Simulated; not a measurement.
# G0W0 on several functionals: Ga2Se3 (Cc), part 2 of 2

Aim: G0W0 for Ga2Se3 (Cc) on several starting functionals, at one mesh, band count and screening cutoff.

G0W0 on several functionals, plane waves, PAW. Known limits of the many-body steps: not at the basis limit; no spin-orbit coupling; coarse k mesh.

So far. Step 2 (G0W0 on LDA): The gap on the mesh goes from 0.98 eV to 2.04 eV, a correction of +1.06 eV. Between the two edge states, bare exchange in place of the xc potential would open the gap by 6.39 eV, and correlation takes back 5.33 eV.

In doubt: masses and optical values from hybrid runs of this build are listed as unsure (steps 3, 4), which bears on the screening that GW takes from such a start.

## (3) G0W0 on HSE06

One-shot GW remembers its start. Another functional's orbitals and levels show by how much.

This step: G0W0 on HSE06, plane waves, PAW; PAW set soft_1.

File input.yaml:

```yaml
crystal:
  lattice:
    - [3.33, -5.825, 0.0]
    - [3.33, 5.825, 0.0]
    - [-2.0713146338, 0.0, 6.3297121331]
  atoms:
    - { symbol: Ga, position: [0.2131, 0.7267, 0.9967] }
    - { symbol: Ga, position: [0.7267, 0.2131, 0.4967] }
    - { symbol: Ga, position: [0.5798, 0.4202, 0.0] }
    - { symbol: Ga, position: [0.4202, 0.5798, 0.5] }
    - { symbol: Se, position: [0.6161, 0.1017, 0.1073] }
    - { symbol: Se, position: [0.1017, 0.6161, 0.6073] }
    - { symbol: Se, position: [0.2504, 0.414, 0.1116] }
    - { symbol: Se, position: [0.414, 0.2504, 0.6116] }
    - { symbol: Se, position: [0.9481, 0.7895, 0.1368] }
    - { symbol: Se, position: [0.7895, 0.9481, 0.6368] }
kpoints:
  mp_grid: { grid: [4, 4, 2] }
hamiltonian:
  xc: hse06
  pseudopotentials: { kind: paw, paw: { folder: soft_1 } }
scf:
  occupations: { method: fixed }
gw:
  n_empty_bands: 476
  ecut_chi: 90
  qp_bands: [v3, c3]
  qp_kpoints: band_edges
  screening: { model: contour_deformation }
```

On the command line:

```
$ dft run input.yaml --threads 3 --pin off --max-ram 92160MiB --backend cuda --events-out ev --progress --plain --runs-dir out --devices 1 --max-vram 13GiB
```

Numbers of over 12 decimals in the logs are rounded to 6 here.

What it wrote:

```text
GPUs: using 1 of 1 available (devices: 1).
[...]
davidson cushion auto → on  (no smearing: the cushion is to keep the highest requested band from converging to the state above it; pin scf.eigensolver.cushion to override)
[...]
GPU FFT provider: cuFFT
GPU libraries: cuBLAS 13.8.2, cuFFT 12.4.0, cuSOLVER 12.3.4
Crystal: 10 atoms, lattice volume = 245.558 Å³
Basis set: ecut = 420 eV, 4803 PW (Γ)
Bands: 89, of which v1, the nominal top of the filled ones, is band 74 counted from 1 (73 counted from 0)
Symmetry: 2 space group operations
[...]
k-points: 14 of 32 (time reversal used)
[...]
GPU buffer pool allocated for 91125 grid points (all kernels)
[...]
SCF iter   1: F=—  HF=-47954.228315 eV  |F-HF|=—  |Δ(HF+E_count)|=         —  Δρ=5.63e-2  dr2=5.96e0  ethr=1.00e-1  ⟨swp⟩=5.8  Hψ=3524  notcnv=0
[...]
SCF iter   5: F=—  HF=-47952.345358 eV  |F-HF|=—  |Δ(HF+E_count)|=   1.22e-2  Δρ=1.11e-3  dr2=1.83e-3  ethr=1.37e-6  ⟨swp⟩=4.0  Hψ=6827  notcnv=0
eigensolver tolerance schedule: the retry pair's looser diagonalisation over-reported the residual by 0.10 of it (diagonalisation noise at 0.11 of the residual, at the tolerance the schedule requests for it); recorded, not acted on — ethr = c·dr2/N_el stays at c = 1.0e-1
SCF iter   6: F=—  HF=-47952.345420 eV  |F-HF|=—  |Δ(HF+E_count)|=   6.20e-5  Δρ=2.87e-4  dr2=1.62e-4  ethr=1.24e-6  ⟨swp⟩=3.7  Hψ=3406  notcnv=0
SCF iter   7: F=-47952.345493 eV  HF=-47952.345496 eV  |F-HF|=3.60e-6  |Δ(HF+E_count)|=   7.64e-5  Δρ=6.45e-5  dr2=1.35e-5  ethr=1.09e-7  ⟨swp⟩=4.0  Hψ=3761  notcnv=0
[...]
Frozen-core exchange: fock
[...]
Internal energy: -47963.736254 eV  (E = F + TS)
E sigma→0 (E₀):  -47963.736254 eV
Fermi energy:    6.233015 eV
[...]
--- Band table (eV; the first three rows and the last of 14) ---
  k-point 0: bands = [... 70 lower, 5.1925, 5.7346, 6.0482, 6.2330, 8.3665, 8.9378, 9.6754, 10.1891, ... 2 higher]
  k-point 1: bands = [... 70 lower, 5.2585, 5.2585, 5.7993, 5.7993, 9.3980, 9.3980, 9.9517, 9.9517, ... 2 higher]
  k-point 2: bands = [... 70 lower, 4.6594, 4.9374, 5.6730, 6.1310, 9.3092, 9.8390, 10.2631, 10.4147, ... 2 higher]
  k-point 13: bands = [... 70 lower, 4.3896, 4.3896, 5.3279, 5.3279, 9.8633, 9.8633, 10.0419, 10.0419, ... 2 higher]
  guard bands above this table: 9 of the run's 89 bands. The solve was not asked for them (output.publish_guard_bands: true or output.eigenvalues: true publishes all)
[...]
0    72      5.7346   -18.2617     1.5974   -16.4842  0.7903     5.5541     5.5544  root
     0    73      6.0482   -18.0067     1.6781   -16.1373  0.7863     5.8564     5.8568  root
     0    74      6.2330   -18.0137     1.8189   -15.9837  0.7830     6.0214     6.0220  root
     0    75      8.3665   -10.1931    -3.3786   -13.8816  0.8107     8.6773     8.6764  root
     0    76      8.9378    -9.4792    -3.4284   -13.1987  0.8095     9.2298     9.2290  root
     0    77      9.6754    -7.9348    -3.7051   -11.8227  0.8079     9.8586     9.8582  root
     1    72      5.2585   -17.9868     1.7517   -16.0423  0.7864     5.0653     5.0657  root
     1    73      5.7993   -17.7024     1.8462   -15.6433  0.7811     5.5858     5.5864  root
[...]
12    74      6.0619   -17.7910     1.8807   -15.6939  0.7804     5.8448     5.8455  root
    12    75      8.8823    -9.7660    -3.5103   -13.5933  0.8077     9.2004     9.1994  root
    12    76      9.0548    -8.0598    -3.5330   -11.7712  0.8110     9.2335     9.2331  root
    12    77      9.3439    -7.3085    -3.4864   -10.9077  0.8150     9.4568     9.4566  root
[key lines of the parts left out:]
Free energy (F): -47963.736254 eV
```

It took 3.7 min on 1 × NVIDIA H100 80GB HBM3 (shared by 6 runs) with 3 threads of AMD EPYC 7R13 (Zen 3), shared host; peak memory 3.3 GiB.

This step gave:

```
bands summed                                 : 550
RPA ε∞ on this mesh (eigenvalues)            : 5.796, 5.848, 6.341
plane waves in the screening matrix          : 471
q-points in the mesh                         : 32
G0W0 gap on the mesh                         : 2.654 eV
k of the valence top                         : 0, 0, 0
k of the conduction bottom                   : 0, 0, 0
starting gap on the mesh                     : 2.133 eV
Z at the valence top                         : 0.7830
Z at the conduction bottom                   : 0.8107
least direct G0W0 gap on the computed points : 2.654 eV
```

Against the run with 4×4×2 mesh, 476 empty bands, screening to 90 eV, PAW set soft_1 files on LDA, the gap moves by +0.61 eV, while the start moved by +1.15 eV.

## (4) G0W0 on PBE0

This step: G0W0 on PBE0, plane waves, PAW; PAW set soft_1.

Changes to input.yaml since step 3:

```diff
@@ -19,3 +19,3 @@
 hamiltonian:
-  xc: hse06
+  xc: pbe0
   pseudopotentials: { kind: paw, paw: { folder: soft_1 } }
```

What it wrote:

```text
GPUs: using 1 of 1 available (devices: 1).
[...]
GPU FFT provider: cuFFT
GPU libraries: cuBLAS 13.8.2, cuFFT 12.4.0, cuSOLVER 12.3.4
Crystal: 10 atoms, lattice volume = 245.558 Å³
Basis set: ecut = 420 eV, 4803 PW (Γ)
Bands: 89, of which v1, the nominal top of the filled ones, is band 74 counted from 1 (73 counted from 0)
Symmetry: 2 space group operations
[...]
k-points: 14 of 32 (time reversal used)
[...]
1    72      4.9012   -18.0013     1.6561   -16.4031  0.8016     4.9590     4.9591  root
     1    73      5.4383   -17.7254     1.7394   -16.0217  0.7975     5.4739     5.4739  root
[...]
12    74      5.6993   -17.8093     1.7727   -16.0702  0.7968     5.7328     5.7328  root
    12    75      9.2041    -9.7422    -3.4271   -13.2573  0.8210     9.2922     9.2921  root
    12    76      9.3855    -7.9933    -3.4431   -11.3735  0.8242     9.3227     9.3226  root
    12    77      9.6726    -7.3339    -3.3951   -10.6091  0.8275     9.5529     9.5528  root
[key lines of the parts left out:]
Free energy (F): -47963.500003 eV
Fermi energy:    5.872568 eV
```

Wall time 2.4 min (1 × NVIDIA H100 80GB HBM3 (shared by 6 runs) with 3 threads); peak memory 3.3 GiB; 3.3 min of CPU time.

Numbers from this step:

```yaml
bands_summed: 550
rpa_eps_infinity_on_this_mesh_eigenvalues: 5.221, 5.282, 5.556
plane_waves_in_the_screening_matrix: 471
g0w0_gap_on_the_mesh: 2.849 eV
k_of_the_valence_top: 0, 0, 0
k_of_the_conduction_bottom: 0, 0, 0
starting_gap_on_the_mesh: 2.786 eV
least_direct_g0w0_gap_on_the_computed_points: 2.849 eV
```

Against the run with 4×4×2 mesh, 476 empty bands, screening to 90 eV, PAW set soft_1 files on HSE06, the gap moves by +0.19 eV, while the start moved by +0.65 eV.

## (5) The starts together

All on the 4×4×2 mesh with 476 empty bands and screening to 90 eV. Times are wall times on 1 × NVIDIA H100 80GB HBM3 (shared by 6 runs) with 3 threads of AMD EPYC 7R13 (Zen 3), shared host, good to a factor of about two.

```csv
start,starting gap (eV),shift (eV),G0W0 gap (eV),RPA ε∞ (harmonic mean),"Z (valence, conduction)",time
LDA,0.98,+1.06,2.04,9.71,"0.74, 0.77",63 s
HSE06,2.13,+0.52,2.65,5.99,"0.78, 0.81",3.7 min
PBE0,2.79,+0.06,2.85,5.35,"0.80, 0.82",2.4 min
```

How the two edges are built up, in eV (the quasiparticle level is the starting level plus Σx plus Σc less Vxc):

```csv
run,edge,start,Σx,Σc,Vxc,Z,QP
LDA,valence top,6.51,-18.00,1.93,-15.73,0.74,6.17
LDA,conduction bottom,7.50,-10.75,-3.40,-14.86,0.77,8.22
HSE06,valence top,6.23,-18.01,1.82,-15.98,0.78,6.02
HSE06,conduction bottom,8.37,-10.19,-3.38,-13.88,0.81,8.68
PBE0,valence top,5.87,-18.03,1.72,-16.36,0.80,5.91
PBE0,conduction bottom,8.66,-10.17,-3.31,-13.58,0.82,8.76
```

For a hybrid start, Vxc holds its share of exact exchange.

## (6) What came out

```json
{
 "G0W0@LDA": "2.04 eV (start 0.98 eV)",
 "G0W0@HSE06": "2.65 eV (start 2.13 eV)",
 "G0W0@PBE0": "2.85 eV (start 2.79 eV)",
 "known limits": "not at the basis limit; no spin-orbit coupling; coarse k mesh"
}
```

In words: The starting gaps span 1.80 eV and the G0W0 gaps 0.80 eV. Between LDA and PBE0, 0.80 eV of the 1.80 eV survives, 45 %. PBE0 screens less than LDA (ε∞ 5.35 against 9.71). Of the 0.80 eV by which its G0W0 gap is higher, the correlation part gives +0.30 eV, and exchange with the one-particle terms, which follow the orbitals, +0.50 eV. The smallest correction, +0.06 eV, is on PBE0, the start nearest to reproducing itself. Bands and cutoff are finite, so the gap is not at the basis limit. The miss can reach some tenths of an eV and take either sign; the mesh is an error of its own. The 4×4×2 mesh is coarse for this cell (its supercell is 13 Å along the shortest edge). The RPA ε∞ on it, from the LDA start, is 8.70, 9.22 and 11.68; such meshes misread the long-range screening, most where the gap is narrow. The program warns that the mesh is coarse for exact exchange, which bears on the hybrid start's gap. The many-body steps are scalar-relativistic: spin-orbit coupling is not in them.

[Paths, hosts, dates, memory and timing lines, banners, echoed tables and standing remarks are left out of the program output.]

[Logs are printed without paths, hosts, clocks, repeated set-up lines and the standing remarks that a program may print on its own settings, such as how far it seeks lower states.]

[Runs of the session that timed out or met a known fault of the program may be left out.]

[Cells called generated may have been cut or substituted from an entry of the Crystallography Open Database or the Materials Project.]

[Hosts, paths, dates, database ids (printed as entryN), source tags and the programs' standing remarks are cut or masked in the printed files.]
